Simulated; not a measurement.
# Tc of Te2Pd (P-3m1) from its phonons

Wanted: λ, ω_log and Tc of Te2Pd (P-3m1). The cell shown first is the database's, unrelaxed.

Program: an electronic-structure code. Level of theory: DFT PBEsol, scalar-relativistic, plane waves, PAW, in the first sound run; inputs show where later runs differ. Results are calculated unless marked as measured.

Experimental background.

For PdTe2 (single crystal grown from Te-rich melt), “Nodeless superconductivity in type-II Dirac semimetal PdTe2: low-temperature London penetration depth and symmetry analysis” (2018, arxiv:1804.00723) gives, by tunnel diode resonator: superconducting transition temperature (superconducting transition from penetration depth) 1.75 K.

Most raw output is cut from this account.

The database entry behind the starting cell has ideal inner coordinates that were not refined, so it need not match the best structure at ambient conditions.

In doubt: the program doubts the meshes or the phonons of the coupling sums (step 2), which bears on λ, Tc and transport values; a PseudoDojo file used here is known to give poor structures and forces (step 3), which bears on pressures, cells, forces and phonons.

## Step 1: Starting point

The structure is trigonal, space group P-3m1 (No. 164). The conventional cell has a = 4.037 Å, b = 4.037 Å, c = 5.126 Å, α = 90.00°, β = 90.00°, γ = 120.00°. Te has 3 Pd at 2.66 Å nearest. Nearest to Pd lie 6 Te at 2.66 Å. Farther neighbours and most contacts between anions are not listed.

As a file:

```cif
data_structure
_symmetry_space_group_name_H-M 'P 1'
_symmetry_Int_Tables_number 1
_cell_length_a 4.0365
_cell_length_b 4.0365
_cell_length_c 5.1262
_cell_angle_alpha 90.000
_cell_angle_beta 90.000
_cell_angle_gamma 120.000
_cell_volume 72.33
loop_
_atom_site_label
_atom_site_type_symbol
_atom_site_fract_x
_atom_site_fract_y
_atom_site_fract_z
_atom_site_occupancy
Te1 Te 0.33333 0.66667 0.25000 1
Te2 Te 0.66667 0.33333 0.75000 1
Pd3 Pd 0.00000 0.00000 0.00000 1
```

## Step 2: Resistivity: the database cell, unrelaxed

The run that gives the couplings also evaluates McMillan's and Allen and Dynes's formulas and, where asked, the Eliashberg equations, over a range of μ*.

Contents of input.yaml:

```yaml
crystal:
  lattice:
    - [4.0365, 0.0, 0.0]
    - [-2.01825, 3.4957115424, 0.0]
    - [0.0, 0.0, 5.1262]
  atoms:
    - { symbol: Te, position: [0.3333333333, 0.6666666667, 0.25] }
    - { symbol: Te, position: [0.6666666667, 0.3333333333, 0.75] }
    - { symbol: Pd, position: [0.0, 0.0, 0.0] }
kpoints:
  mp_grid: { grid: [6, 6, 4] }
hamiltonian:
  xc: pbesol
scf:
  occupations: { method: methfessel_paxton, width: 0.2 }
output:
  eigenvalues: true
phonons:
  method: dfpt
  qmesh: [3, 3, 2]
  temperatures: { t_max: 1000, t_step: 50 }
  qpath:
    path:
      - [[0.0, 0.0, 0.0], [0.5, 0.0, 0.0], [0.33333333, 0.33333333, 0.0], [0.0, 0.0, 0.0], [0.0, 0.0, 0.5], [0.5, 0.0, 0.5], [0.33333333, 0.33333333, 0.5], [0.0, 0.0, 0.5]]
      - [[0.5, 0.0, 0.5], [0.5, 0.0, 0.0]]
      - [[0.33333333, 0.33333333, 0.5], [0.33333333, 0.33333333, 0.0]]
    npoints: 10
  electrical_resistivity:
    mesh: [12, 12, 8]
    temperatures: [20.0, 50.0, 80.0, 100.0, 150.0, 200.0, 273.0, 300.0, 400.0, 500.0, 600.0, 800.0]
  superconductivity: { mesh: [12, 12, 8], eliashberg_equations: false }
```

Started as:

```sh
$ dft run input.yaml --threads 8 --pin off --max-ram 16384MiB --backend cpu --events-out ev --progress --plain --runs-dir out
```

The job ended after 8.8 min (8 threads of Arm Neoverse N1, shared host; peak memory 4.3 GiB).

Numbers from this step:

```yaml
volume_per_atom: 24.11 Å³
metallic_on_mesh: yes
gap_on_the_k_mesh: 0 eV
zero_point_energy: 0.06971 eV/cell
share_of_imaginary_modes_in_the_plain_interpolation_between_solved_wavevectors: 0.0027
highest_frequency_solved_or_plainly_interpolated: 202.2 cm⁻¹
resistivity_at_300_k: 19.15 μΩ cm, mean of the axes
coupling_constant_lambda: 0.422
density_of_states_at_the_fermi_level: 0.6456 states/eV a spin and cell
log_mean_phonon_energy_omega_log: 10.01 meV
transport_coupling_constant_lambda_tr: 0.4361, 0.4361, 0.4361 (xx, yy, zz)
drude_plasma_energy: 5.249, 5.249, 4.838 eV (xx, yy, zz)
resistivity_times_mean_free_path: 14.38, 14.38, 16.4 × 10⁻¹⁶ Ω m² (xx, yy, zz)
second_moment_phonon_energy_omega: 12.74 meV
```

Transition temperatures:

```
  μ*  McMillan Tc (K)  Allen–Dynes Tc (K)
0.08            0.968               0.987
 0.1            0.653               0.665
0.12             0.41               0.417
0.13            0.314               0.319
0.14            0.234               0.237
0.16            0.117               0.119
 0.2           0.0159              0.0161
```

## Step 3: Coupling and resistivity: PseudoDojo files

Another set of potentials is tried, at its own relaxed cell, which can differ from that of the runs before.

This step: DFT PBEsol, scalar-relativistic, plane waves, PseudoDojo norm-conserving pseudopotentials.

input.yaml, the sections that differ from step 2:

```yaml
crystal:
  lattice:
    - [4.0466550456, 0.0, 0.0]
    - [-2.0233275228, 3.5045060698, 0.0]
    - [0.0, 0.0, 5.056137395]
  atoms:
    - { symbol: Te, position: [0.3333333333, 0.6666666667, 0.2659260341] }
    - { symbol: Te, position: [0.6666666667, 0.3333333333, 0.7340739659] }
    - { symbol: Pd, position: [0.0, 0.0, 0.0] }
hamiltonian:
  xc: pbesol
  pseudopotentials: { kind: nc, accuracy: standard }
# kpoints, scf, output, phonons: as in step 2
```

It took 25 min on 8 threads; peak memory 5.2 GiB; 3.3 h of CPU time.

This step gave:

* volume per atom: 23.90 Å³
* zero point energy: 0.06594 eV/cell
* share of imaginary modes in the plain interpolation between solved wavevectors: 0
* highest frequency, solved or plainly interpolated: 186.8 cm⁻¹
* Debye temperature (second moment): 236 K
* resistivity at 300 K: 16.7 μΩ cm, mean of the axes
* coupling constant λ: 0.4479
* density of states at the Fermi level: 0.6916 states/eV a spin and cell
* log mean phonon energy ħω_log: 10.85 meV
* transport coupling constant λ_tr: 0.4649, 0.4649, 0.4721 (xx, yy, zz)
* Drude plasma energy: 5.765, 5.765, 5.675 eV (xx, yy, zz)
* resistivity times mean free path: 13.21, 13.21, 12.59 × 10⁻¹⁶ Ω m² (xx, yy, zz)
* second-moment phonon energy ħω₂: 12.57 meV

Transition temperatures:

```
  μ*  McMillan Tc (K)  Allen–Dynes Tc (K)
0.08             1.35                1.37
 0.1            0.951               0.968
0.12            0.632               0.643
0.13            0.501                0.51
0.14            0.389               0.395
0.16            0.216               0.219
 0.2           0.0418              0.0423
```

## Step 4: Coupling and resistivity: finite displacements

Finite displacements in a supercell are the other road to force constants and couplings; here with the base functional.

This step: DFT PBEsol, scalar-relativistic, plane waves, PAW.

input.yaml, as its differences from that of step 3:

```diff
@@ -2,8 +2,8 @@
   lattice:
-    - [4.0466550456, 0.0, 0.0]
-    - [-2.0233275228, 3.5045060698, 0.0]
-    - [0.0, 0.0, 5.056137395]
+    - [4.0474061469, 0.0, 0.0]
+    - [-2.0237030734, 3.5051565427, 0.0]
+    - [0.0, 0.0, 5.0591201296]
   atoms:
-    - { symbol: Te, position: [0.3333333333, 0.6666666667, 0.2659260341] }
-    - { symbol: Te, position: [0.6666666667, 0.3333333333, 0.7340739659] }
+    - { symbol: Te, position: [0.3333333333, 0.6666666667, 0.2656486271] }
+    - { symbol: Te, position: [0.6666666667, 0.3333333333, 0.7343513729] }
     - { symbol: Pd, position: [0.0, 0.0, 0.0] }
@@ -13,3 +13,2 @@
   xc: pbesol
-  pseudopotentials: { kind: nc, accuracy: standard }
 scf:
@@ -19,4 +18,4 @@
 phonons:
-  method: dfpt
-  qmesh: [3, 3, 2]
+  method: fd
+  supercell: [3, 3, 2]
   temperatures: { t_max: 1000, t_step: 50 }
```

The job ended after 15 min (8 threads; peak memory 12 GiB).

Numbers from this step:

```
volume per atom                                   : 23.92 Å³
zero point energy                                 : 0.06584 eV/cell
highest frequency, solved or plainly interpolated : 186.4 cm⁻¹
resistivity at 300 K                              : 16.76 μΩ cm, mean of the axes
coupling constant λ                               : 0.4465
density of states at the Fermi level              : 0.6879 states/eV a spin and cell
transport coupling constant λ_tr                  : 0.4639, 0.4639, 0.4712 (xx, yy, zz)
Drude plasma energy                               : 5.749, 5.749, 5.65 eV (xx, yy, zz)
resistivity times mean free path                  : 13.27, 13.27, 12.71 × 10⁻¹⁶ Ω m² (xx, yy, zz)
second-moment phonon energy ħω₂                   : 12.56 meV
```

Transition temperatures:

```
  μ*  McMillan Tc (K)  Allen–Dynes Tc (K)
0.08             1.33                1.36
 0.1            0.936               0.954
0.12            0.621               0.631
0.13            0.492                 0.5
0.14            0.381               0.387
0.16             0.21               0.213
 0.2             0.04              0.0405
```

The Eliashberg function α²F has structure finer than the step of the table below, so its rows give means over 1 meV, whole bins alone (the curve runs from 0.09 to 22.9 meV). Peaks (meV: height): α²F 11.2: 0.395, 12.3: 0.394, 13.4: 0.259, 16.6: 0.439, 20.5: 0.557, 21.8: 0.313, 22.5: 0.417; α²F tr 11.2: 0.425, 12.3: 0.414, 13.4: 0.284, 16.6: 0.502, 20.5: 0.608, 21.8: 0.340, 22.5: 0.451.

Eliashberg function α²F against phonon energy; means over each step:

```
phonon energy (meV)      α²F   α²F tr
                  1   1.4e-4   1.0e-4
                  2  0.00202  0.00175
                  3  0.00508  0.00478
                  4   0.0110   0.0112
                  5   0.0229   0.0232
                  6   0.0532   0.0544
                  7   0.0921   0.0918
                  8    0.152    0.151
                  9    0.172    0.174
                 10    0.233    0.236
                 11    0.344    0.361
                 12    0.335    0.355
                 13    0.259    0.285
                 14    0.146    0.150
                 15  0.00859  0.00854
                 16   0.0901    0.104
                 17    0.143    0.160
                 18   0.0188   0.0193
                 19   8.7e-4   7.6e-4
                 20   0.0617   0.0670
                 21    0.131    0.141
                 22    0.231    0.247
```

The Eliashberg function α²F has structure finer than the step of the table below, so its rows give means over 0.5 meV, whole bins alone (the curve runs from 0.09 to 22.9 meV). Peaks (meV: height): α²F 11.21: 0.395, 12.28: 0.394, 13.36: 0.259, 16.59: 0.439, 20.53: 0.557, 21.79: 0.313, 22.51: 0.417; Te 11.21: 0.369, 12.28: 0.371, 13.36: 0.243, 16.59: 0.435, 20.53: 0.169, 22.51: 0.118; Pd 20.53: 0.388, 21.79: 0.250, 22.51: 0.299.

Eliashberg function α²F against phonon energy; means over each step:

```
phonon energy (meV)      α²F       Te       Pd
                0.5        0        0        0
                1.0   1.1e-4   7.9e-5   8.4e-6
                1.5   5.0e-4   3.3e-4   1.3e-4
                2.0  0.00200  0.00142   5.8e-4
                2.5  0.00365  0.00259  0.00105
                3.0  0.00500  0.00355  0.00145
                3.5  0.00730  0.00522  0.00208
                4.0   0.0109  0.00779  0.00312
                4.5   0.0150   0.0107  0.00426
                5.0   0.0221   0.0158  0.00626
                5.5   0.0354   0.0255  0.00998
                6.0   0.0533   0.0385   0.0148
                6.5   0.0709   0.0515   0.0194
                7.0   0.0897   0.0652   0.0245
                7.5    0.124   0.0896   0.0339
                8.0    0.157    0.114   0.0428
                8.5    0.162    0.119   0.0431
                9.0    0.169    0.126   0.0430
                9.5    0.184    0.142   0.0417
               10.0    0.235    0.200   0.0349
               10.5    0.278    0.253   0.0251
               11.0    0.358    0.333   0.0244
               11.5    0.369    0.347   0.0223
               12.0    0.312    0.294   0.0170
               12.5    0.347    0.326   0.0215
               13.0    0.231    0.213   0.0177
               13.5    0.235    0.220   0.0150
               14.0    0.152    0.140   0.0118
               14.5   0.0425   0.0361  0.00643
               15.0  0.00286  0.00237   4.6e-4
               15.5  0.00217  0.00216   1.7e-5
               16.0   0.0560   0.0555   5.0e-4
               16.5    0.287    0.285  0.00205
               17.0    0.106    0.106   7.2e-4
               17.5   0.0273   0.0273   4.0e-5
               18.0   0.0198   0.0198        0
               18.5  0.00776  0.00776        0
               19.0        0        0        0
               19.5        0        0        0
               20.0  0.00998  0.00303  0.00698
               20.5    0.293   0.0889    0.204
               21.0   0.0782   0.0234   0.0549
               21.5   0.0599   0.0122   0.0477
               22.0    0.258   0.0569    0.201
               22.5    0.305   0.0846    0.221
```

## Step 5: Summary of results

```json
{
 "meshes": "supercell 3×3×2, k 6×6×4, scattering 12×12×8",
 "coupling constant λ": "0.447",
 "log mean phonon energy ħω_log": "10.8 meV",
 "Allen–Dynes Tc at μ* = 0.1": "0.954 K",
 "Allen–Dynes Tc at μ* = 0.13": "0.5 K"
}
```

In words: In the last run (PBEsol, finite displacements, supercell 3×3×2, k 6×6×4, scattering 12×12×8), with λ = 0.45 and ħω_log = 10.8 meV, Tc at μ* = 0.13 is 0.49 K by McMillan's formula and 0.5 K by Allen and Dynes's. Raising μ* from 0.10 to 0.16 lowers the Allen–Dynes value from 0.95 to 0.21 K. By the run's own test λ is not converged in the fine mesh: it moves by 1554 % between the two finest. The run's transport test calls it not converged in the mesh; ρ(300 K) moves by 65 % in the component that moves most. λ of these runs moves by 9 to 1554 % between their two finest meshes, and Tc by more, so small gaps between the runs or to the measured value rank nothing. In 1 of the runs shown the interpolated phonons dip below zero somewhere, which the program warns of. These meshes are coarse. Over the runs, λ takes the values 0.422, 0.448 and 0.447, in the order shown. μ* is a typed number, phonons are harmonic, and spin fluctuations are left out; at μ* = 0.13 McMillan's formula turns 1 % in λ into about 6.2 % in Tc.

Computed beside measured:

```
                                                   quantity  measured  Allen–Dynes, PBEsol, q 3×3×2, fine 12×12×8, database cell  Allen–Dynes, PBEsol, q 3×3×2, fine 12×12×8, PseudoDojo files  Allen–Dynes, PBEsol, q 3×3×2, fine 12×12×8, displacements
superconducting transition temperature (μ* = 0.13) (kelvin)      1.75                                             0.32 (-81.8 %)                                                0.51 (-70.9 %)                                             0.50 (-71.4 %)
```

Measured values from arxiv:1804.00723 (2018).

Verdict: For the superconducting transition temperature, of the levels listed nearest comes Allen–Dynes, PBEsol, q 3×3×2, fine 12×12×8, PseudoDojo files (-70.9 %) and farthest Allen–Dynes, PBEsol, q 3×3×2, fine 12×12×8, database cell (-81.8 %). Limits of convergence are named above.

[Logs are printed without paths, hosts, clocks, repeated set-up lines and the standing remarks that a program may print on its own settings, such as how far it seeks lower states.]

[Hosts, paths, dates, database ids (printed as entryN), source tags and the programs' standing remarks are cut or masked in the printed files.]
